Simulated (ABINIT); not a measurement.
# Beyond one shot: CuCl (R3m)

Aim: iterate the self-energy on CuCl (R3m) and follow the gap from cycle to cycle.

Method: LDA and many-body steps on it, plane waves, in ABINIT 10.8.3.

In doubt: a PseudoDojo file used here is known to give poor structures and forces, which bears on pressures, cells, forces and phonons.

## Step 1: Set-up

The structure is trigonal, space group R3m (No. 160). The conventional cell has a = 3.834 Å, b = 3.834 Å, c = 9.206 Å, α = 90.00°, β = 90.00°, γ = 120.00°. Nearest to Cu lie 4 Cl at 2.32 to 2.38 Å. Nearest to Cl lie 4 Cu at 2.32 to 2.38 Å. Farther neighbours and most contacts between anions are not listed.

The cell and positions are those that the Materials Project relaxed with its own functionals (PBE, PBE+U or r2SCAN), kept fixed. This is not the form that CuCl usually takes at ambient conditions.

## Step 2: Empty states on the mesh, 4×4×4 mesh, 53 bands

This step: ABINIT 10.8.3; DFT, LDA, plane waves, norm-conserving pseudopotentials.

The sums over transitions need many empty states on a uniform mesh; this step solves for them.

Input file run.abi:

```
acell 3*1.0 Angstrom
rprim 
  1.917158992637 1.106872260478 3.068559507900
  -1.917158992637 1.106872260478 3.068559507900
  -0.000000000000 -2.213744520957 3.068559507900
ntypat 2
znucl 29 17
natom 2
typat 1 2
xred 
  0.987294000000 0.987294000000 0.987294000000
  0.245706000000 0.245706000000 0.245706000000
pp_dirpath "pseudos"
pseudos "Cu.upf, Cl.upf"
ecut 38
ngkpt 4 4 4
nshiftk 1
shiftk 0 0 0
kptopt 1
chksymbreak 0
iscf -2
irdden 1
istwfk *1
nband 53
nbdbuf 4
tolwfr 1e-09
nstep 60
prtvol 0
indata_prefix "in"
outdata_prefix "out"
tmpdata_prefix "tmp"
```

On the command line:

```
OMP_NUM_THREADS=1 mpirun -n 8 abinit run.abi > log
```

Numbers of over 12 decimals in the logs are rounded to 6 here.

The program printed:

```text
.Version 10.8.3 of ABINIT. v10.8.2 released Aug 2026.

 Symmetries : space group R3 m (#160); Bravais hR (rhombohedral)
[... echo of the input left out ...]
== DATASET  1 ==================================================================
-   mpi_nproc: 8, omp_nthreads: 1 (-1 if OMP is not activated)
-    --> not optimal distribution: autoparal keyword recommended in input file <--

--- !DatasetInfo
iteration_state: {dtset: 1, }
dimensions: {natom: 2, nkpt: 13, mband: 53, nsppol: 1, nspinor: 1, nspden: 1, mpw: 2970, }
cutoff_energies: {ecut:  38.0, pawecutdg:  -1.0, }
[...]
1.31507    1.34529    1.34529    1.54843    1.61253    1.61253    1.71125    1.71125
   1.72057    1.75221    1.75221    1.76679    1.84006    1.89904    1.90656    1.90656
   1.91849    1.91849    1.92332    1.95711    1.95757
 prteigrs : prtvol=0 or 1, do not print more k-points.

== END DATASET(S) ==============================================================
================================================================================

 -outvars: echo values of variables after computation  --------
            nband          53
             nkpt          13
          spgroup         160
 [... the other variables as echoed above ...]

 Calculation completed.
```

Wall time 18 s (8 MPI ranks of Arm Neoverse N1, shared host); peak memory 0.5 GiB.

This step gave:

- gap: 0.3954 eV
- k of the valence top: 0, 0, 0
- k of the conduction bottom: 0, 0, 0
- least direct gap: 0.3954 eV
- k points computed: 13
- lowest point of the top converged band, above the valence top: 45.85 eV

On this mesh the gap is 0.395 eV.

The density comes from a self-consistent run that is not shown.

## Step 3: Screening, 4×4×4 mesh, 49 bands, screening to 106.1 eV

The RPA dielectric matrix is built and inverted for each q.

This step: RPA screening on LDA, plane waves, norm-conserving pseudopotentials.

Changes to run.abi since step 2:

```diff
@@ -20,10 +20,11 @@
 chksymbreak 0
-iscf -2
-irdden 1
 istwfk *1
-nband 53
-nbdbuf 4
-tolwfr 1e-09
-nstep 60
-prtvol 0
+occopt 1
+irdwfk 1
+optdriver 3
+nband 49
+ecuteps 3.9
+inclvkb 2
+awtr 1
+symchi 1
 indata_prefix "in"
```

The program printed:

```text
.Version 10.8.3 of ABINIT. v10.8.2 released Aug 2026.

 Symmetries : space group R3 m (#160); Bravais hR (rhombohedral)
[... echo of the input left out ...]
== DATASET  1 ==================================================================
-   mpi_nproc: 8, omp_nthreads: 1 (-1 if OMP is not activated)

--- !DatasetInfo
iteration_state: {dtset: 1, }
dimensions: {natom: 2, nkpt: 13, mband: 49, nsppol: 1, nspinor: 1, nspden: 1, mpw: 2970, }
cutoff_energies: {ecut:  38.0, pawecutdg:  -1.0, }
electrons: {nelect:   2.60000000E+01, charge:   0.00000000E+00, occopt:   1.00000000E+00, tsmear:   1.00000000E-02, }

 SCREENING: Calculation of the susceptibility and dielectric matrices

 Based on a program developped by R.W. Godby, V. Olevano, G. Onida, and L. Reining.
 Incorporated in ABINIT by V. Olevano, G.-M. Rignanese, and M. Torrent.
.Using double precision arithmetic ; gwpc =  8

[... cell and pseudopotentials left out ...]
--------------------------------------------------------------------------------

 ==== K-mesh for the wavefunctions ====
 Number of points in the irreducible wedge :    13
[... list of points left out ...]
 Together with  6 symmetry operations and time-reversal symmetry
 yields    64 points in the full Brillouin Zone.

 ==== Q-mesh for the screening function ====
 Number of points in the irreducible wedge :    13
[... list of points left out ...]
 Together with  6 symmetry operations and time-reversal symmetry
 yields    64 points in the full Brillouin Zone.

 setmesh: FFT mesh size selected  =    27x   27x   27
          total number of points  =        19683

 vcoul_init : cutoff-mode = AUXILIARY_FUNCTION
 q-points for optical limit:   1
     1)      0.000010    0.000020    0.000030

- screening: taking advantage of time-reversal symmetry
- Maximum band index for partially occupied states nbvw = 13
- Remaining bands to be divided among processors   nbcw = 36
- Number of bands treated by each node ~4

 Number of electrons calculated from density =   26.0000; Expected =   26.0000
 average of density, n =  0.098613
 r_s =    1.3427
 omega_plasma =   30.2917 [eV]

 calculating chi0 at frequencies [eV] :
  1    0.000000E+00    0.000000E+00
  2    0.000000E+00    3.029167E+01

--------------------------------------------------------------------------------
  q-point number  1        q = ( 0.000000, 0.000000, 0.000000) [r.l.u.]
--------------------------------------------------------------------------------
[... chi0 elements left out ...]
 For q-point:  0.000010 0.000020 0.000030
  dielectric constant =  23.7880
  dielectric constant without local fields =  24.3308

  Average fulfillment of the sum rule on Im[epsilon] for q-point    1 :     30.26  [%]
[... wings left out ...]
  q-point number  2        q = ( 0.250000, 0.000000, 0.000000) [r.l.u.]
--------------------------------------------------------------------------------
[... chi0 elements left out ...]
  Average fulfillment of the sum rule on Im[epsilon] for q-point    2 :     40.40  [%]

 [... 11 further q-points ...]
```

It took 43 s on 8 MPI ranks; peak memory 1.2 GiB.

This step gave:

| Quantity | Value |
| --- | --- |
| ε∞ with local fields, on this mesh, along the program's q direction | 23.79 |
| the same without local fields | 24.33 |
| plasma frequency | 30.29 eV |
| plane waves in the screening matrix | 113 |

Local fields lower ε∞ by 2 %. On a Γ-centred mesh this coarse the value itself is usually too large, while a short band sum pulls it down.

## Step 4: G0W0

The self-energy is evaluated for the states that the input lists, and the levels follow from it, in one-shot runs by the linearised quasiparticle equation.

This step: G0W0 on LDA, plane waves, norm-conserving pseudopotentials.

Changes to run.abi since step 3:

```diff
@@ -23,8 +23,15 @@
 irdwfk 1
-optdriver 3
+optdriver 4
 nband 49
+gwcalctyp 0
+ecutsigx 38
+symsigma 1
+nkptgw 1
+kptgw 
+  0.0000000000 0.0000000000 0.0000000000
+bdgw 
+  12 16
 ecuteps 3.9
-inclvkb 2
-awtr 1
-symchi 1
+irdscr 1
+ppmodel 1
 indata_prefix "in"
```

The program printed:

```text
.Version 10.8.3 of ABINIT. v10.8.2 released Aug 2026.

 Symmetries : space group R3 m (#160); Bravais hR (rhombohedral)
[... echo of the input left out ...]
== DATASET  1 ==================================================================
-   mpi_nproc: 8, omp_nthreads: 1 (-1 if OMP is not activated)

--- !DatasetInfo
iteration_state: {dtset: 1, }
dimensions: {natom: 2, nkpt: 13, mband: 49, nsppol: 1, nspinor: 1, nspden: 1, mpw: 2970, }
cutoff_energies: {ecut:  38.0, pawecutdg:  -1.0, }
electrons: {nelect:   2.60000000E+01, charge:   0.00000000E+00, occopt:   1.00000000E+00, tsmear:   1.00000000E-02, }

 SIGMA: Calculation of the GW corrections

 Based on a program developped by R.W. Godby, V. Olevano, G. Onida, and L. Reining.
 Incorporated in ABINIT by V. Olevano, G.-M. Rignanese, and M. Torrent.
.Using double precision arithmetic ; gwpc =  8

[... cell and pseudopotentials left out ...]
--------------------------------------------------------------------------------

 ==== K-mesh for the wavefunctions ====
 Number of points in the irreducible wedge :    13
[... list of points left out ...]
 Together with  6 symmetry operations and time-reversal symmetry
 yields    64 points in the full Brillouin Zone.

 ==== Q-mesh for screening function ====
 Number of points in the irreducible wedge :    13
[... list of points left out ...]
 Together with  6 symmetry operations and time-reversal symmetry
 yields    64 points in the full Brillouin Zone.

 vcoul_init : cutoff-mode = AUXILIARY_FUNCTION
 q-points for optical limit:   1
     1)      0.000010    0.000020    0.000030
 setmesh: FFT mesh size selected  =    40x   40x   40
          total number of points  =        64000

 Number of electrons calculated from density =   26.0000; Expected =   26.0000
 average of density, n =  0.098613
 r_s =    1.3427
 omega_plasma =   30.2917 [eV]

 === KS Band Gaps ===
  >>>> For spin  1
   Minimum direct gap =   0.3953 [eV], located at k-point      :   0.0000  0.0000  0.0000
   Fundamental gap    =   0.3953 [eV], Top of valence bands at :   0.0000  0.0000  0.0000
                                       Bottom of conduction at :   0.0000  0.0000  0.0000
 SIGMA fundamental parameters:
 PLASMON POLE MODEL  1
 number of plane-waves for SigmaX                 2921
 number of plane-waves for SigmaC and W            113
 number of plane-waves for wavefunctions          2921
 number of bands                                    49
 number of independent spin polarizations            1
 number of spinorial components                      1
 number of k-points in IBZ                          13
 number of q-points in IBZ                          13
 number of symmetry operations                       6
 number of k-points in BZ                           64
 number of q-points in BZ                           64
 number of frequencies for dSigma/dE                 9
 frequency step for dSigma/dE [eV]                0.25
 number of omega for Sigma on real axis              0
 max omega for Sigma on real axis  [eV]           0.00
 zcut for avoiding poles [eV]                     0.10

 EPSILON^-1 parameters (SCR file):
 dimension of the eps^-1 matrix on file            113
 dimension of the eps^-1 matrix used               113
 number of plane-waves for wavefunctions          2921
 number of bands                                    49
 number of q-points in IBZ                          13
 number of frequencies                               2
 number of real frequencies                          1
 number of imag frequencies                          1

 matrix elements of self-energy operator (all in [eV])

 Perturbative Calculation

--- !SelfEnergy_ee
iteration_state: {dtset: 1, }
kpoint     : [   0.000,    0.000,    0.000, ]
spin       : 1
KS_gap     :    0.395
QP_gap     :    1.537
Delta_QP_KS:    1.142
data: !SigmaeeData |
     Band     E0 <VxcDFT>   SigX SigC(E0)      Z dSigC/dE  Sig(E)    E-E0       E
       12   4.199 -28.327 -35.313   6.421   0.739  -0.354 -28.745  -0.417   3.781
       13   4.199 -28.327 -35.313   6.421   0.739  -0.354 -28.745  -0.417   3.781
       14   4.594 -11.479  -6.850  -3.731   0.808  -0.238 -10.754   0.725   5.319
       15  10.662 -11.649  -6.002  -4.249   0.807  -0.239 -10.521   1.128  11.790
       16  10.662 -11.649  -6.002  -4.249   0.807  -0.239 -10.521   1.128  11.790

== END DATASET(S) ==============================================================
================================================================================

 -outvars: echo values of variables after computation  --------
           etotal      0.0000000000E+00
            nband          49
             nkpt          13
          spgroup         160
 [... the other variables as echoed above ...]

 Calculation completed.
```

The job ended after 4.6 s (8 MPI ranks; peak memory 0.62 GiB).

This step gave:

* G0W0 gap on the points computed: 1.538 eV
* starting gap on the mesh: 0.3954 eV
* k of the valence top: 0, 0, 0
* k of the conduction bottom: 0, 0, 0
* Z at the valence top: 0.739
* Z at the conduction bottom: 0.808
* least direct G0W0 gap on the computed points: 1.538 eV

The gap on the mesh goes from 0.40 eV to 1.54 eV, a correction of +1.14 eV.

## Step 5: evGW0, cycle 1

This step: evGW0 on LDA, plane waves, norm-conserving pseudopotentials.

Changes to run.abi since step 4:

```diff
@@ -25,10 +25,34 @@
 nband 49
-gwcalctyp 0
+gwcalctyp 10
 ecutsigx 38
 symsigma 1
-nkptgw 1
+nkptgw 13
 kptgw 
   0.0000000000 0.0000000000 0.0000000000
+  0.2500000000 0.0000000000 0.0000000000
+  0.5000000000 0.0000000000 0.0000000000
+  0.2500000000 0.2500000000 0.0000000000
+  0.5000000000 0.2500000000 0.0000000000
+  -0.2500000000 0.2500000000 0.0000000000
+  0.5000000000 0.5000000000 0.0000000000
+  0.2500000000 0.2500000000 0.2500000000
+  0.5000000000 0.2500000000 0.2500000000
+  -0.2500000000 0.2500000000 0.2500000000
+  0.5000000000 0.5000000000 0.2500000000
+  -0.2500000000 0.5000000000 0.2500000000
+  0.5000000000 0.5000000000 0.5000000000
 bdgw 
-  12 16
+  6 17
+  6 17
+  6 17
+  6 17
+  6 17
+  6 17
+  6 17
+  6 17
+  6 17
+  6 17
+  6 17
+  6 17
+  6 17
 ecuteps 3.9
```

The program printed:

```text
.Version 10.8.3 of ABINIT. v10.8.2 released Aug 2026.

 Symmetries : space group R3 m (#160); Bravais hR (rhombohedral)
[... echo of the input left out ...]
== DATASET  1 ==================================================================
-   mpi_nproc: 8, omp_nthreads: 1 (-1 if OMP is not activated)

--- !DatasetInfo
iteration_state: {dtset: 1, }
dimensions: {natom: 2, nkpt: 13, mband: 49, nsppol: 1, nspinor: 1, nspden: 1, mpw: 2970, }
cutoff_energies: {ecut:  38.0, pawecutdg:  -1.0, }
electrons: {nelect:   2.60000000E+01, charge:   0.00000000E+00, occopt:   1.00000000E+00, tsmear:   1.00000000E-02, }

 SIGMA: Calculation of the GW corrections

 Based on a program developped by R.W. Godby, V. Olevano, G. Onida, and L. Reining.
 Incorporated in ABINIT by V. Olevano, G.-M. Rignanese, and M. Torrent.
.Using double precision arithmetic ; gwpc =  8

[... cell and pseudopotentials left out ...]
--------------------------------------------------------------------------------

 ==== K-mesh for the wavefunctions ====
 Number of points in the irreducible wedge :    13
[... list of points left out ...]
 Together with  6 symmetry operations and time-reversal symmetry
 yields    64 points in the full Brillouin Zone.

 ==== Q-mesh for screening function ====
 Number of points in the irreducible wedge :    13
[... list of points left out ...]
 Together with  6 symmetry operations and time-reversal symmetry
 yields    64 points in the full Brillouin Zone.

 vcoul_init : cutoff-mode = AUXILIARY_FUNCTION
 q-points for optical limit:   1
     1)      0.000010    0.000020    0.000030
 setmesh: FFT mesh size selected  =    40x   40x   40
          total number of points  =        64000

 Number of electrons calculated from density =   26.0000; Expected =   26.0000
[...]
spin       : 1
KS_gap     :    5.783
QP_gap     :    6.965
Delta_QP_KS:    1.182
data: !SigmaeeData |
     Band     E_DFT   <VxcDFT>   E(N-1)  <Hhartree>   SigX  SigC[E(N-1)]    Z     dSigC/dE  Sig[E(N)]  DeltaE  E(N)_pert E(N)_diago
[...]
--- !SelfEnergy_ee
iteration_state: {dtset: 1, }
kpoint     : [   0.500,    0.500,    0.500, ]
spin       : 1
KS_gap     :    3.141
QP_gap     :    4.574
Delta_QP_KS:    1.433
data: !SigmaeeData |
     Band     E_DFT   <VxcDFT>   E(N-1)  <Hhartree>   SigX  SigC[E(N-1)]    Z     dSigC/dE  Sig[E(N)]  DeltaE  E(N)_pert E(N)_diago
[...]
16    11.023   -12.502    11.023    23.525    -7.066    -4.117     0.803    -0.246   -11.443     1.059    12.082    12.342
       17    11.023   -12.502    11.023    23.525    -7.066    -4.117     0.803    -0.246   -11.443     1.059    12.082    12.342

 New Fermi energy :        1.676689E-01 Ha ,    4.562504E+00 eV

 === QP Band Gaps ===
  >>>> For spin  1
   Minimum direct gap =   1.8576 [eV], located at k-point      :   0.0000  0.0000  0.0000
   Fundamental gap    =   1.8576 [eV], Top of valence bands at :   0.0000  0.0000  0.0000
                                       Bottom of conduction at :   0.0000  0.0000  0.0000

 writing QP data on file : out_QPS

 Convergence of QP corrections
 >>>>> For spin  1 <<<<<
.  kptgw no:  1; Maximum DeltaE = (  -0.417   0.000) for band index: 12
.  kptgw no:  2; Maximum DeltaE = (  -0.437   0.000) for band index: 12
.  kptgw no:  3; Maximum DeltaE = (  -0.466   0.000) for band index: 12
[...]
.  kptgw no: 12; Maximum DeltaE = (  -0.466   0.000) for band index: 10
.  kptgw no: 13; Maximum DeltaE = (  -0.495   0.000) for band index: 11

== END DATASET(S) ==============================================================
================================================================================

 -outvars: echo values of variables after computation  --------
           etotal      0.0000000000E+00
            nband          49
             nkpt          13
          spgroup         160
 [... the other variables as echoed above ...]

 Calculation completed.
```

Elapsed: 77 s, on 8 MPI ranks; peak memory 2.1 GiB; 10 min of CPU time.

This step gave:

```yaml
quasiparticle_gap_on_the_mesh: 1.857 eV
gap_of_the_density_functional_on_the_mesh: 0.3954 eV
k_of_the_valence_top: 0, 0, 0
k_of_the_conduction_bottom: 0, 0, 0
z_at_the_valence_top: 0.739
z_at_the_conduction_bottom: 0.808
least_direct_quasiparticle_gap_on_the_computed_points: 1.857 eV
```

Against G0W0 in ABINIT (4×4×4 mesh, 49 bands, screening to 106.1 eV, Godby-Needs plasmon pole), the gap moves by +0.319 eV. This first cycle still uses the starting levels; it takes the full correction, at all points of the mesh, and its linearised value is 1.538 eV.

## Step 6: evGW0, cycle 2

The corrected levels of the last cycle go back in.

Changes to run.abi since step 5:

```diff
@@ -60,2 +60,3 @@
 ppmodel 1
+irdqps 1
 indata_prefix "in"
```

The program printed:

```text
.Version 10.8.3 of ABINIT. v10.8.2 released Aug 2026.

 Symmetries : space group R3 m (#160); Bravais hR (rhombohedral)
[... echo of the input left out ...]
== DATASET  1 ==================================================================
-   mpi_nproc: 8, omp_nthreads: 1 (-1 if OMP is not activated)

--- !DatasetInfo
iteration_state: {dtset: 1, }
dimensions: {natom: 2, nkpt: 13, mband: 49, nsppol: 1, nspinor: 1, nspden: 1, mpw: 2970, }
cutoff_energies: {ecut:  38.0, pawecutdg:  -1.0, }
[...]
.  kptgw no:  3; Maximum DeltaE = (   0.020   0.000) for band index: 12
[...]
.  kptgw no: 12; Maximum DeltaE = (   0.012   0.000) for band index: 10
.  kptgw no: 13; Maximum DeltaE = (   0.016   0.000) for band index: 12

== END DATASET(S) ==============================================================
================================================================================

 -outvars: echo values of variables after computation  --------
           etotal      0.0000000000E+00
            nband          49
             nkpt          13
          spgroup         160
 [... the other variables as echoed above ...]

 Calculation completed.
```

The job ended after 79 s (8 MPI ranks; peak memory 2.1 GiB; 11 min of CPU time).

This step gave:

```yaml
quasiparticle_gap_on_the_mesh: 1.779 eV
gap_of_the_density_functional_on_the_mesh: 0.3954 eV
k_of_the_valence_top: 0, 0, 0
k_of_the_conduction_bottom: 0, 0, 0
least_direct_quasiparticle_gap_on_the_computed_points: 1.779 eV
```

Against the cycle before, the gap moves by −0.078 eV.

(Continued in part 2 of 3.)

[Paths, hosts, dates, memory and timing lines, banners, echoed tables and standing remarks are left out of the program output.]

[Logs are printed without paths, hosts, clocks, repeated set-up lines and the standing remarks that a program may print on its own settings, such as how far it seeks lower states.]

[Runs of the session that timed out or met a known fault of the program may be left out.]

[Hosts, paths, dates, database ids (printed as entryN), source tags and the programs' standing remarks are cut or masked in the printed files.]

[G0W0 gaps are taken among the corrected bands and points alone; a level outside them can change the order at an edge.]

[Where the unnamed code stands beside ABINIT at settings called matched, ABINIT's density can come from a denser mesh and the files from another edition; pairs whose starting gaps differed by over 0.03 eV were left out, so agreement reads better than it is.]
